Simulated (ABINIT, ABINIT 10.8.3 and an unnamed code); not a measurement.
**Do two plane-wave codes agree on CsCaF3 (Pm-3m)?**

Wanted: a cross-check of GW on CsCaF3 (Pm-3m) between programs and kinds of potentials.

Method: LDA and many-body steps on it, plane waves, in ABINIT 10.8.3 and the unnamed code.

Report form: the programs' logs are mostly left out.

### Step 1. The starting structure

It takes space group Pm-3m (No. 221, cubic). Conventional cell: a = 4.521 Å, b = 4.521 Å, c = 4.521 Å, α = 90.00°, β = 90.00°, γ = 90.00°. Nearest to Cs lie 12 F at 3.20 Å. Nearest to Ca lie 6 F at 2.26 Å. F has 2 Ca at 2.26 Å and 4 Cs at 3.20 Å nearest. Farther neighbours and most contacts between anions are not listed.

The cell and positions are those that the Materials Project relaxed with its own functionals (PBE, PBE+U or r2SCAN), kept fixed. Spin-orbit coupling is left out unless a step names it.

### Step 2. Empty states on the mesh, 2×2×2 mesh, 186 bands

This step: ABINIT 10.8.3; DFT, LDA, plane waves, norm-conserving pseudopotentials.

The sums over transitions need many empty states on a uniform mesh; this step solves for them.

Input file run.abi:

```
acell 3*1.0 Angstrom
rprim 
  4.520531030000 0.000000000000 0.000000000000
  0.000000000000 4.520531030000 0.000000000000
  0.000000000000 0.000000000000 4.520531030000
ntypat 3
znucl 55 20 9
natom 5
typat 1 2 3 3 3
xred 
  0.000000000000 0.000000000000 0.000000000000
  0.500000000000 0.500000000000 0.500000000000
  0.000000000000 0.500000000000 0.500000000000
  0.500000000000 0.000000000000 0.500000000000
  0.500000000000 0.500000000000 0.000000000000
pp_dirpath "pseudos"
pseudos "Cs.upf, Ca.upf, F.upf"
ecut 36
ngkpt 2 2 2
nshiftk 1
shiftk 0 0 0
kptopt 1
chksymbreak 0
iscf -2
irdden 1
istwfk *1
nband 186
nbdbuf 16
tolwfr 1e-09
nstep 60
prtvol 0
indata_prefix "in"
outdata_prefix "out"
tmpdata_prefix "tmp"
```

The run is started by

```sh
> OMP_NUM_THREADS=1 mpirun -n 4 abinit run.abi > log
```

Numbers from this step:

| Quantity | Value |
| --- | --- |
| gap | 6.840 eV |
| k of the valence top | 0.5, 0.5, 0.5 |
| k of the conduction bottom | 0, 0, 0 |
| least direct gap | 6.864 eV |
| k points computed | 4 |
| lowest point of the top converged band, above the valence top | 74.0585 eV |

On this mesh the gap is 6.840 eV.

The density comes from a self-consistent run that is not shown.

### Step 3. Screening, 2×2×2 mesh, 81 bands, screening to 114.3 eV

The RPA dielectric matrix is built and inverted for each q.

This step: RPA screening on LDA, plane waves, norm-conserving pseudopotentials.

Edit run.abi of step 2 so:

```diff
@@ -23,10 +23,11 @@
 chksymbreak 0
-iscf -2
-irdden 1
 istwfk *1
-nband 186
-nbdbuf 16
-tolwfr 1e-09
-nstep 60
-prtvol 0
+occopt 1
+irdwfk 1
+optdriver 3
+nband 81
+ecuteps 4.2
+inclvkb 2
+awtr 1
+symchi 1
 indata_prefix "in"
```

Numbers from this step:

```yaml
eps_infinity_with_local_fields_on_this_mesh_along_the_program_s_q_direction: 2.385
the_same_without_local_fields: 2.639
plasma_frequency: 24.43 eV
plane_waves_in_the_screening_matrix: 251
```

Local fields lower ε∞ by 10 %. On a Γ-centred mesh this coarse the value itself is usually too large, while a short band sum pulls it down.

### Step 4. ABINIT, norm-conserving, Godby-Needs plasmon pole

The self-energy is evaluated for the states that the input lists, and the levels follow from it, in one-shot runs by the linearised quasiparticle equation.

This step: G0W0 on LDA, plane waves, norm-conserving pseudopotentials.

Edit run.abi of step 3 so:

```diff
@@ -26,8 +26,17 @@
 irdwfk 1
-optdriver 3
+optdriver 4
 nband 81
+gwcalctyp 0
+ecutsigx 36
+symsigma 1
+nkptgw 2
+kptgw 
+  0.5000000000 0.5000000000 0.5000000000
+  0.0000000000 0.0000000000 0.0000000000
+bdgw 
+  18 23
+  18 23
 ecuteps 4.2
-inclvkb 2
-awtr 1
-symchi 1
+irdscr 1
+ppmodel 1
 indata_prefix "in"
```

Numbers from this step:

```yaml
g0w0_gap_on_the_points_computed: 10.38 eV
starting_gap_on_the_mesh: 6.840 eV
k_of_the_valence_top: 0.5, 0.5, 0.5
k_of_the_conduction_bottom: 0, 0, 0
z_at_the_valence_top: 0.794
z_at_the_conduction_bottom: 0.883
least_direct_g0w0_gap_on_the_computed_points: 10.39 eV
```

The gap on the mesh goes from 6.84 eV to 10.38 eV, a correction of +3.53 eV.

### Step 5. Screening, 2×2×2 mesh, 81 bands, screening to 114.3 eV

This step: RPA screening on LDA, plane waves, norm-conserving pseudopotentials.

Edit run.abi of step 4 so:

```diff
@@ -26,17 +26,14 @@
 irdwfk 1
-optdriver 4
+optdriver 3
 nband 81
-gwcalctyp 0
-ecutsigx 36
-symsigma 1
-nkptgw 2
-kptgw 
-  0.5000000000 0.5000000000 0.5000000000
-  0.0000000000 0.0000000000 0.0000000000
-bdgw 
-  18 23
-  18 23
 ecuteps 4.2
-irdscr 1
-ppmodel 1
+inclvkb 2
+awtr 1
+symchi 1
+gwcalctyp 2
+nfreqre 16
+freqremax 40 eV
+nfreqim 8
+spmeth 1
+nomegasf 120
 indata_prefix "in"
```

Numbers from this step:

```
ε∞ with local fields, on this mesh, along the program's q direction : 2.401
the same without local fields                                       : 2.656
plasma frequency                                                    : 24.43 eV
plane waves in the screening matrix                                 : 251
```

### Step 6. ABINIT, norm-conserving, contour deformation

This step: G0W0 on LDA, plane waves, norm-conserving pseudopotentials.

Edit run.abi of step 5 so:

```diff
@@ -26,14 +26,16 @@
 irdwfk 1
-optdriver 3
+optdriver 4
 nband 81
+gwcalctyp 2
+ecutsigx 36
+symsigma 1
+nkptgw 2
+kptgw 
+  0.5000000000 0.5000000000 0.5000000000
+  0.0000000000 0.0000000000 0.0000000000
+bdgw 
+  18 23
+  18 23
 ecuteps 4.2
-inclvkb 2
-awtr 1
-symchi 1
-gwcalctyp 2
-nfreqre 16
-freqremax 40 eV
-nfreqim 8
-spmeth 1
-nomegasf 120
+irdscr 1
 indata_prefix "in"
```

Numbers from this step:

```yaml
g0w0_gap_on_the_points_computed: 10.33 eV
starting_gap_on_the_mesh: 6.840 eV
k_of_the_valence_top: 0.5, 0.5, 0.5
k_of_the_conduction_bottom: 0, 0, 0
z_at_the_valence_top: 0.775
z_at_the_conduction_bottom: 0.877
least_direct_g0w0_gap_on_the_computed_points: 10.34 eV
```

Against G0W0 in ABINIT (2×2×2 mesh, 81 bands, screening to 114.3 eV, Godby-Needs plasmon pole), the gap moves by −0.049 eV.

### Step 7. The unnamed code, norm-conserving, Godby-Needs plasmon pole

This step: unnamed code; G0W0 on LDA, plane waves, norm-conserving pseudopotentials.

G0W0 replaces the xc potential by the self-energy, built once from these orbitals. Only a window of levels is corrected, while the sums run over the empty bands that the input names.

Input file input.yaml:

```yaml
crystal:
  lattice:
    - [4.52053103, 0.0, 0.0]
    - [0.0, 4.52053103, 0.0]
    - [0.0, 0.0, 4.52053103]
  atoms:
    - { symbol: Cs, position: [0.0, 0.0, 0.0] }
    - { symbol: Ca, position: [0.5, 0.5, 0.5] }
    - { symbol: F, position: [0.0, 0.5, 0.5] }
    - { symbol: F, position: [0.5, 0.0, 0.5] }
    - { symbol: F, position: [0.5, 0.5, 0.0] }
kpoints:
  mp_grid: { grid: [2, 2, 2] }
hamiltonian:
  xc: lda
  pseudopotentials: { kind: nc, accuracy: standard }
scf:
  occupations: { method: fixed }
gw:
  n_empty_bands: 61
  ecut_chi: 114.29
  qp_bands: [v2, c2]
  qp_kpoints: [[0.5, 0.5, 0.5], [0.0, 0.0, 0.0]]
  screening: { model: godby_needs }
  pair_densities: pseudo
  plasmon_pole_fit_frequency: 24.4345
basis:
  ecutwfc: 979.61
```

The run is started by

```sh
> dft run input.yaml --threads 4 --pin off --max-ram 7372MiB --backend cpu --events-out ev --progress --plain --runs-dir out
```

Elapsed: 3.1 s, on 4 threads; peak memory 0.52 GiB; 11 s of CPU time.

Numbers from this step:

```
G0W0 gap on the points computed : 10.43 eV
starting gap on the mesh        : 6.828 eV
Z at the valence top            : 0.7913
Z at the conduction bottom      : 0.8792
k of the valence top            : -0.5, -0.5, -0.5
k of the conduction bottom      : 0, 0, 0
gap by the linearised equation  : 10.47 eV
```

Against G0W0 in ABINIT (2×2×2 mesh, 81 bands, screening to 114.3 eV, Godby-Needs plasmon pole), the gap moves by +0.057 eV.

### Step 8. The unnamed code, PAW, contour deformation

This step: G0W0 on LDA, plane waves, PAW.

input.yaml, the sections that differ from step 7:

```yaml
hamiltonian:
  xc: lda
gw:
  n_empty_bands: 61
  ecut_chi: 114.29
  qp_bands: [v2, c2]
  qp_kpoints: [[0.5, 0.5, 0.5], [0.0, 0.0, 0.0]]
  screening: { model: contour_deformation }
# crystal, kpoints, scf: as in step 7
# basis: removed
```

Elapsed: 1.8 s, on 4 threads; peak memory 0.36 GiB.

Numbers from this step:

```
G0W0 gap on the points computed : 10.23 eV
starting gap on the mesh        : 6.816 eV
Z at the valence top            : 0.7710
Z at the conduction bottom      : 0.8718
k of the valence top            : -0.5, -0.5, -0.5
k of the conduction bottom      : 0, 0, 0
gap by the linearised equation  : 10.29 eV
```

Against G0W0 in ABINIT (2×2×2 mesh, 81 bands, screening to 114.3 eV, contour deformation), the gap moves by −0.093 eV.

### Step 9. The unnamed code, norm-conserving, contour deformation

This step: G0W0 on LDA, plane waves, norm-conserving pseudopotentials.

Edit input.yaml of step 8 so:

```diff
@@ -15,2 +15,3 @@
   xc: lda
+  pseudopotentials: { kind: nc, accuracy: standard }
 scf:
@@ -23 +24,4 @@
   screening: { model: contour_deformation }
+  pair_densities: pseudo
+basis:
+  ecutwfc: 979.61
```

Run time: 3.2 s. Hardware: 4 threads; peak memory 0.52 GiB; 11 s of CPU time.

This step gave:

| Property | Result |
| --- | --- |
| G0W0 gap on the points computed | 10.37 eV |
| starting gap on the mesh | 6.828 eV |
| k of the valence top | -0.5, -0.5, -0.5 |
| k of the conduction bottom | 0, 0, 0 |
| gap by the linearised equation | 10.44 eV |

Against G0W0 in ABINIT (2×2×2 mesh, 81 bands, screening to 114.3 eV, contour deformation), the gap moves by +0.048 eV.

### Step 10. The runs together

Times are wall times on the hardware named with each run, good to a factor of about two.

| run | mesh | bands | screening cutoff (eV) | DFT gap (eV) | gap on the mesh (eV) | direct (eV) | ε∞ used | time |
| --- | --- | --- | --- | --- | --- | --- | --- | --- |
| ABINIT, norm-conserving, Godby-Needs plasmon pole | 2×2×2 | 81 | 114.3 | 6.840 | 10.375 | 10.389 | 2.39 | - |
| ABINIT, norm-conserving, contour deformation | 2×2×2 | 81 | 114.3 | 6.840 | 10.326 | 10.343 | 2.40 | - |
| unnamed code, norm-conserving, Godby-Needs plasmon pole | 2×2×2 | 81 | 114.29 | 6.828 | 10.432 | - | 2.39 | 3.1 s |
| unnamed code, PAW, contour deformation | 2×2×2 | 81 | 114.29 | 6.816 | 10.233 | - | 2.39 | 1.8 s |
| unnamed code, norm-conserving, contour deformation | 2×2×2 | 81 | 114.29 | 6.828 | 10.374 | - | 2.39 | 3.2 s |

### Step 11. Summary of results

```
ABINIT, norm-conserving, Godby-Needs plasmon pole : 10.375 eV
ABINIT, norm-conserving, contour deformation      : 10.326 eV
unnamed code, norm-conserving, Godby-Needs plasmon pole : 10.432 eV
unnamed code, PAW, contour deformation                  : 10.233 eV
unnamed code, norm-conserving, contour deformation      : 10.374 eV
known limits                                      : not at the basis limit; no spin-orbit coupling; coarse k mesh
```

**Reading.** The unnamed code, norm-conserving, Godby-Needs plasmon pole lies +0.057 eV from ABINIT, norm-conserving, Godby-Needs plasmon pole; the starts differ by −0.012 eV and the shifts by +0.069 eV. The unnamed code solves the quasiparticle equation for its root while ABINIT linearises it; linearised, the unnamed code gives 10.474 eV, +0.099 eV from ABINIT. The unnamed code, PAW, contour deformation lies −0.093 eV from ABINIT, norm-conserving, contour deformation; the starts differ by −0.025 eV and the shifts by −0.068 eV. The unnamed code solves the quasiparticle equation for its root while ABINIT linearises it; linearised, the unnamed code gives 10.287 eV, −0.040 eV from ABINIT. The unnamed code, norm-conserving, contour deformation lies +0.048 eV from ABINIT, norm-conserving, contour deformation; the starts differ by −0.012 eV and the shifts by +0.060 eV. The unnamed code solves the quasiparticle equation for its root while ABINIT linearises it; linearised, the unnamed code gives 10.436 eV, +0.110 eV from ABINIT. Rows with PAW differ in potentials and in the treatment of core-valence exchange; only pairs with norm-conserving files and the same frequency model test the programs themselves. The unnamed code builds its density on the GW mesh itself and its time holds the whole chain; ABINIT read a density from a denser mesh. Bands and cutoff are finite, so the gap is not at the basis limit. The miss can reach some tenths of an eV and take either sign; the mesh is an error of its own. In the G0W0 runs levels were corrected at 2 k points alone, so a gap called «on the mesh» is the least over those, and an edge elsewhere would be missed. The 2×2×2 mesh is coarse for this cell (its supercell is 9 Å along the shortest edge). The RPA ε∞ on it, from the LDA start, is 2.39; such meshes misread the long-range screening, most where the gap is narrow. This is the ideal cubic cell; many perovskites, halides above all, are cubic only on average, and local tilts or off-centring can widen the gap. The many-body steps are scalar-relativistic: spin-orbit coupling is not in them.

[Paths, hosts, dates, memory and timing lines, banners, echoed tables and standing remarks are left out of the program output.]

[Logs are printed without paths, hosts, clocks, repeated set-up lines and the standing remarks that a program may print on its own settings, such as how far it seeks lower states.]

[Runs of the session that timed out or met a known fault of the program may be left out.]

[Hosts, paths, dates, database ids (printed as entryN), source tags and the programs' standing remarks are cut or masked in the printed files.]

[G0W0 gaps are taken among the corrected bands and points alone; a level outside them can change the order at an edge.]

[Where the unnamed code stands beside ABINIT at settings called matched, ABINIT's density can come from a denser mesh and the files from another edition; pairs whose starting gaps differed by over 0.03 eV were left out, so agreement reads better than it is.]
